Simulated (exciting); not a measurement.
# Cd L₃-edge absorption of CdCl2, all-electron BSE, part 3 of 3

How far do the exchange and direct terms reshape the Cd L₃ edge of CdCl2?

exciting sodium; X-ray absorption, core-level Bethe-Salpeter equation, exchange and statically screened direct term, Tamm-Dancoff, all-electron LAPW+lo LDA.

So far. Step 6 (Exchange alone): Maxima (height): 1.6 eV (0.26), 7.3 eV (0.76) and 17.1 eV (1.07); the curve is highest at the end of the window. The spectrum is that of the independent-particle run within 1 %. Step 7 (Direct term alone): Maxima (height): -1.4 eV (0.26), 4.8 eV (1.00) and 14.1 eV (0.99). The spectrum is that of the singlet run within 1 %.

The database entry behind the starting cell has ideal inner coordinates that were not refined, so it need not match the best structure at ambient conditions.

## Step 8: A changed run

In this try the input is made faulty on purpose, to show what that does.

Contents of input.xml:

```
<input>
  <title>CdCl2</title>
  <structure speciespath="." autormt="false" epslat="1.0e-5">
    <crystal>
      <basevect>3.6377227892 2.1002402316 10.9982060433</basevect>
      <basevect>-3.6377227892 2.1002402316 10.9982060433</basevect>
      <basevect>0.0000000000 -4.2004804632 10.9982060433</basevect>
    </crystal>
    <species speciesfile="Cd.xml" rmt="2.300">
      <atom coord="0.0000000000 0.0000000000 0.0000000000"/>
    </species>
    <species speciesfile="Cl.xml" rmt="2.300">
      <atom coord="0.7500000000 0.7500000000 0.7500000000"/>
      <atom coord="0.2500000000 0.2500000000 0.2500000000"/>
    </species>
  </structure>
  <groundstate do="skip" xctype="LDA_PW" ngridk="4 4 4" rgkmax="7" gmaxvr="14" nempty="8" swidth="0.001" maxscl="100" epsengy="1e-5"/>
  <xs xstype="BSE" ngridk="3 3 3" ngridq="3 3 3" vkloff="0.097 0.273 0.493" rgkmax="7" nempty="5" gqmax="3" lmaxapwwf="5" lmaxemat="3" broad="0.04594" tevout="true">
    <energywindow intv="126.958 128.574" points="439"/>
    <screening screentype="full" nempty="53"/>
    <BSE xas="true" xasspecies="1" xasatom="1" xasedge="L3" bsetype="singlet" nstlxas="1 1"/>
    <qpointset>
      <qpoint>0 0 0</qpoint>
    </qpointset>
    <plan>
      <doonly task="writepmatxs"/>
      <doonly task="scrcoulint"/>
    </plan>
  </xs>
</input>
```

Contents of input.xml for the exchange start (cutoff and plan only):

```
  gqmax="2"
  <plan>
    <doonly task="exccoulint"/>
  </plan>
```

Contents of input.xml for the last start (plan only):

```
  <plan>
    <doonly task="bse"/>
  </plan>
```

Run with:

```console
> OMP_NUM_THREADS=1 mpirun -n 2 exciting
> OMP_NUM_THREADS=1 mpirun -n 2 exciting
> OMP_NUM_THREADS=2 exciting
```

Numbers of over 12 decimals in the logs are rounded to 6 here.

The log of the run:

```text
| EXCITING SODIUM started for task writepmatxs ( 320)                          =
Info(writepmatxs): Momentum matrix elements finished
| EXCITING SODIUM started for task scrcoulint ( 440)                           =
Info(scrcoulintlauncher): Setting up screened Coulomb interaction matrix W.
Info(scrcoulintlauncher): Using momentum transfer vectors from list :   1 to  1
Info(scrcoulintlauncher): Calculating screened Coulomb interaction matrix W
Info(scrcoulintlauncher): Momentum transfer list index: iqmt=  1
[...]
Info(setup_bse_block): Setting up RR part of hamiltonian
Info(setup_bse_block): Singlet spin state
Info(bse): Diagonalizing RR Hamiltonian (TDA)
Info(bse): Invoking Lapack routine ZHEEVR
       108 eigen solutions found in the interval:
         i1=       1 i2=     108
Info(bse): Writing excition energies and oscillator strengths to text file.
Info(makespectrum_dist): Making spectrum using formula for coupling with time reversed AR basis.
Info(makespectrum_dist): Using formalism for vanishing momentum transfer.
Info(writederived): Writing quantities derived from the macroscopic dielectric function.
Info(bselauncher): Spectrum finished for iqmt=  1
Info(bselauncher): All done for BSE type singlet
```

It took 2.4 min on 2 MPI ranks of Intel Xeon at 2.50GHz (Skylake/Cascade Lake), shared host.

Wall time by task: writepmatxs 10 s, scrcoulint 99 s, exccoulint 25 s, bse 1.7 s.

The input has a fault: far too few conduction bands in the BSE. The spectrum differs from the singlet run by 99 % r.m.s. The highest maximum lies at -1.4 eV (0.16), against 4.8 eV (1.00). The first bright state moves from -1.54 to -1.46 eV. Transitions to the missing bands are absent and can't mix into the lines that are left.

```
E (eV)  first run  this run
  -9.0       0.03      0.00
  -8.0       0.03      0.01
  -7.0       0.04      0.01
  -6.0       0.05      0.01
  -5.0       0.06      0.02
  -4.0       0.08      0.03
  -3.0       0.13      0.06
  -2.0       0.22      0.13
  -1.0       0.25      0.15
   0.0       0.22      0.09
   1.0       0.23      0.05
   2.0       0.31      0.03
   3.0       0.52      0.02
   4.0       0.86      0.01
   5.0       1.00      0.01
   6.0       0.91      0.01
   7.0       0.80      0.00
   8.0       0.78      0.00
   9.0       0.81      0.00
  10.0       0.85      0.00
  11.0       0.90      0.00
  12.0       0.93      0.00
  13.0       0.96      0.00
  14.0       0.99      0.00
  15.0       0.98      0.00
  16.0       0.94      0.00
  17.0       0.89      0.00
  18.0       0.87      0.00
  19.0       0.85      0.00
```

## Step 9: Coarser mesh

Changed against the first singlet run: k mesh from 3×3×3 to 2×2×2.

Changes to input.xml since step 8:

```diff
@@ -17,6 +17,6 @@
   <groundstate do="skip" xctype="LDA_PW" ngridk="4 4 4" rgkmax="7" gmaxvr="14" nempty="8" swidth="0.001" maxscl="100" epsengy="1e-5"/>
-  <xs xstype="BSE" ngridk="3 3 3" ngridq="3 3 3" vkloff="0.097 0.273 0.493" rgkmax="7" nempty="5" gqmax="3" lmaxapwwf="5" lmaxemat="3" broad="0.04594" tevout="true">
+  <xs xstype="BSE" ngridk="2 2 2" ngridq="2 2 2" vkloff="0.097 0.273 0.493" rgkmax="7" nempty="31" gqmax="3" lmaxapwwf="5" lmaxemat="3" broad="0.04594" tevout="true">
     <energywindow intv="126.958 128.574" points="439"/>
     <screening screentype="full" nempty="53"/>
-    <BSE xas="true" xasspecies="1" xasatom="1" xasedge="L3" bsetype="singlet" nstlxas="1 1"/>
+    <BSE xas="true" xasspecies="1" xasatom="1" xasedge="L3" bsetype="singlet" nstlxas="1 27"/>
     <qpointset>
@@ -25,3 +25,7 @@
     <plan>
+      <doonly task="xsgeneigvec"/>
       <doonly task="writepmatxs"/>
+      <doonly task="scrgeneigvec"/>
+      <doonly task="scrwritepmat"/>
+      <doonly task="screen"/>
       <doonly task="scrcoulint"/>
```

Contents of input.xml for the exchange start (cutoff and plan only):

```
  gqmax="2"
  <plan>
    <doonly task="exccoulint"/>
  </plan>
```

Contents of input.xml for the last start (plan only):

```
  <plan>
    <doonly task="bse"/>
  </plan>
```

The log of the run:

```text
| EXCITING SODIUM started for task xsgeneigvec ( 301)                          =
One-shot GS runs for BSE calculations
One-shot GS runs for k+qmt/2 grids
Info(xsgeneigvec): Generating eigenvectors for Q-point      1
Info(xsgeneigvec): Generation of eigenvectors finished
| EXCITING SODIUM started for task writepmatxs ( 320)                          =
Info(writepmatxs): Momentum matrix elements finished
| EXCITING SODIUM started for task scrgeneigvec ( 401)                         =
One-shot GS runs for BSE calculations
One-shot GS runs for k+qmt/2 grids
[...]
Info(setup_bse_block): Setting up RR part of hamiltonian
Info(setup_bse_block): Singlet spin state
Info(bse): Diagonalizing RR Hamiltonian (TDA)
Info(bse): Invoking Lapack routine ZHEEVR
       864 eigen solutions found in the interval:
         i1=       1 i2=     864
Info(bse): Writing excition energies and oscillator strengths to text file.
Info(makespectrum_dist): Making spectrum using formula for coupling with time reversed AR basis.
Info(makespectrum_dist): Using formalism for vanishing momentum transfer.
Info(writederived): Writing quantities derived from the macroscopic dielectric function.
Info(bselauncher): Spectrum finished for iqmt=  1
Info(bselauncher): All done for BSE type singlet
```

The job ended after 4.6 min (2 MPI ranks).

Wall time by task: xsgeneigvec 6.3 s, writepmatxs 7.2 s, scrgeneigvec 3 s, scrwritepmat 4.9 s, screen 36 s, scrcoulint 39 s, exccoulint 2.8 min, bse 3.9 s.

These settings are cheaper. The spectrum differs from the singlet run by 3 % r.m.s. The highest maximum lies at 15.9 eV (1.01), against 4.8 eV (1.00). The first bright state moves from -1.54 to -1.60 eV. The lowest bare transition of this run lies at 1.00 eV, against 0.54. A coarse mesh samples few band energies, and it inflates the long-range part of the attraction.

```
E (eV)  first run  this run
  -9.0       0.03      0.03
  -8.0       0.03      0.03
  -7.0       0.04      0.04
  -6.0       0.05      0.05
  -5.0       0.06      0.06
  -4.0       0.08      0.08
  -3.0       0.13      0.13
  -2.0       0.22      0.23
  -1.0       0.25      0.25
   0.0       0.22      0.22
   1.0       0.23      0.23
   2.0       0.31      0.32
   3.0       0.52      0.53
   4.0       0.86      0.88
   5.0       1.00      0.99
   6.0       0.91      0.91
   7.0       0.80      0.82
   8.0       0.78      0.80
   9.0       0.81      0.80
  10.0       0.85      0.86
  11.0       0.90      0.90
  12.0       0.93      0.93
  13.0       0.96      0.96
  14.0       0.99      0.97
  15.0       0.98      0.98
  16.0       0.94      1.01
  17.0       0.89      0.97
  18.0       0.87      0.91
  19.0       0.85      0.83
```

## Step 10: The levels of theory side by side

```
      level  curve passes 0.15 (eV)  highest maximum (eV)  its height
         IP                     0.3                  17.1        1.07
        RPA                     0.3                  17.1        1.07
direct only                    -2.7                   4.8        1.00
    singlet                    -2.7                   4.8        1.00
```

```
E (eV)    IP   RPA  direct only  singlet
  -9.0  0.02  0.02         0.03     0.03
  -8.0  0.02  0.02         0.03     0.03
  -7.0  0.02  0.02         0.04     0.04
  -6.0  0.03  0.03         0.05     0.05
  -5.0  0.03  0.03         0.06     0.06
  -4.0  0.04  0.04         0.08     0.08
  -3.0  0.04  0.04         0.13     0.13
  -2.0  0.06  0.06         0.22     0.22
  -1.0  0.08  0.08         0.25     0.25
   0.0  0.13  0.13         0.22     0.22
   1.0  0.22  0.22         0.23     0.23
   2.0  0.25  0.25         0.31     0.31
   3.0  0.22  0.22         0.52     0.52
   4.0  0.27  0.27         0.86     0.86
   5.0  0.41  0.41         1.00     1.00
   6.0  0.62  0.62         0.91     0.91
   7.0  0.75  0.75         0.80     0.80
   8.0  0.74  0.74         0.78     0.78
   9.0  0.70  0.70         0.81     0.81
  10.0  0.69  0.69         0.85     0.85
  11.0  0.72  0.72         0.90     0.90
  12.0  0.79  0.79         0.93     0.93
  13.0  0.83  0.83         0.96     0.96
  14.0  0.87  0.87         0.99     0.99
  15.0  0.96  0.96         0.98     0.98
  16.0  1.01  1.01         0.94     0.94
  17.0  1.06  1.06         0.89     0.89
  18.0  1.04  1.04         0.87     0.87
  19.0  1.05  1.05         0.85     0.85
```

## Step 11: Outcome

```
absorber and edge   : Cd L₃, atom 1
surroundings        : 6 Cl at 2.66 Å (octahedral, site symmetry -3m)
first bright state  : -1.54 eV from the Kohn–Sham onset, on this mesh
highest maximum     : 4.8 eV
cost of the BSE run : 28 min on 2 MPI ranks of Intel Xeon at 2.50GHz (Skylake/Cascade Lake), shared host; the last task ran on as many threads
```

In words: Is a core exciton bound? Yes on this mesh: the first bright state (over 5 % of the brightest) lies at -1.54 eV from the Kohn–Sham onset and at -2.08 eV from the lowest bare transition of its own mesh. Exchange alone changes the independent-particle spectrum by 0.0 % r.m.s. Leaving exchange out of the full kernel changes the spectrum by 0.0 % r.m.s. Binding energies aren't converged on 27 k points, and fine structure above the first lines is partly noise of the mesh. Exchange and the short-range direct term aren't converged in the kernel cutoff. The zero comes from the unshifted 4×4×4 ground-state mesh; it is exact only where the band minimum lies on that mesh. The conduction states carry no spin here, so the exchange coupling to the spinor core hole is only partly held. This core level is treated alone, with no coupling to its spin–orbit partner. The Kohn–Sham onset, 3467 eV, is no photon energy (tabulated edge of the element: 3538 eV): the scale needs a rigid shift. No quasiparticle correction widens the gap or stretches the bands. Vibrations and energy-dependent lifetimes are left out. The structure is a published determination, not relaxed.

[Banner, clock and machine lines of the logs are left out without a mark of their own.]

[Logs are printed without paths, hosts, clocks, repeated set-up lines and the standing remarks that a program may print on its own settings, such as how far it seeks lower states.]

[Hosts, paths, dates, database ids (printed as entryN), source tags and the programs' standing remarks are cut or masked in the printed files.]
